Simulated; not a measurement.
## TiAl (P-6m2): vibrational entropy S against temperature, fitted and tested on a withheld row

System: TiAl (P-6m2), 1 Ti and 1 Al in the cell. Cell as run: a = 2.846, b = 2.846, c = 4.621 Å, angles 90.0, 90.0, 120.0°, 2 atoms. From the study “TiAl (P-6m2): from the cell to its phonons”.

Method: DFT PBEsol, scalar-relativistic, plane waves, PAW. Settings shared by all rows: cutoff 420 eV, 18×18×8 k-mesh, 6×6×4 q-mesh, Methfessel-Paxton occupations, smearing width 0.15 eV. The phonon runs are without spin polarisation, although the cell has an odd electron count. These are harmonic frequencies at zero temperature: anharmonic shifts, linewidths and thermal expansion are left out.

Harmonic thermodynamic functions per atom, from the density of states. Interpolated from a 6×6×4 q mesh.

The table, with one value held back:

```
temperature (K)  vibrational entropy S (J/mol-atom/K)
              0                                  0.00
             50                                  1.41
            100                                  6.89
            200                                 18.59
            300                                 27.39
            400                                 34.08
            500                                 39.41
            600                                 43.83
            700                                 47.60
            800                                 50.88
            900                                 53.78
           1000                                     ?
```

Fit the rows given and predict the vibrational entropy S at temperature = 1000 K.

**Law.** At high temperature the harmonic entropy is S = 3R [ln(T/θ₀) + 1] + b/T², with kθ₀ the geometric mean of ħω, so S − 3R ln T is a straight line in 1/T² (3R = 24.943 J/(mol K), T in K). Only rows from 300 K up are used. In symbols, S − 3R ln T = c0 + c1 (10⁴/T²), with vibrational entropy S in J/mol-atom/K.

**Fit.** Least squares on 7 rows: the means are 0.0413953 for 10⁴/T² and -115.592 for S − 3R ln T; the sums about the means are Sxx = 0.00744136 and Sxy = 0.076289. So c1 = Sxy/Sxx = 10.252 and c0 = -115.592 − c1 × 0.0413953 = -116.016.

```
temperature (K)    10⁴/T²  S − 3R ln T  computed     fit  computed − fit
            300   0.11111    -114.8817     27.39  27.395          -0.005
            400    0.0625    -115.3675     34.08  34.072           0.008
            500      0.04    -115.6035     39.41  39.408           0.002
            600  0.027778    -115.7312     43.83  43.830           0.000
            700  0.020408    -115.8062     47.60  47.599           0.001
            800  0.015625    -115.8569     50.88  50.881          -0.001
            900  0.012346    -115.8949     53.78  53.785          -0.005
```

The intercept is 3R (1 − ln θ₀), so θ₀ = exp(1 − c0/3R) = 285 K, or 198 cm⁻¹.

**Prediction.** At temperature = 1000 K, 10⁴/T² = 0.01, the fit gives S − 3R ln T = -115.9135, so the law predicts 56.389 J/mol-atom/K. The computed value is 56.38 J/mol-atom/K, 0.009 below the prediction (under 0.1 % of it). The row lies beyond the fitted rows, so this is an extrapolation.

Run time: 11 min on 4 threads of Arm Neoverse V2, shared host (DFPT phonons, PBEsol, TiAl, 2 atoms, k-mesh 18×18×8, cutoff 420 eV, q-mesh 6×6×4).

[Logs are printed without paths, hosts, clocks, repeated set-up lines and the standing remarks that a program may print on its own settings, such as how far it seeks lower states.]

[Hosts, paths, dates, database ids (printed as entryN), source tags and the programs' standing remarks are cut or masked in the printed files.]
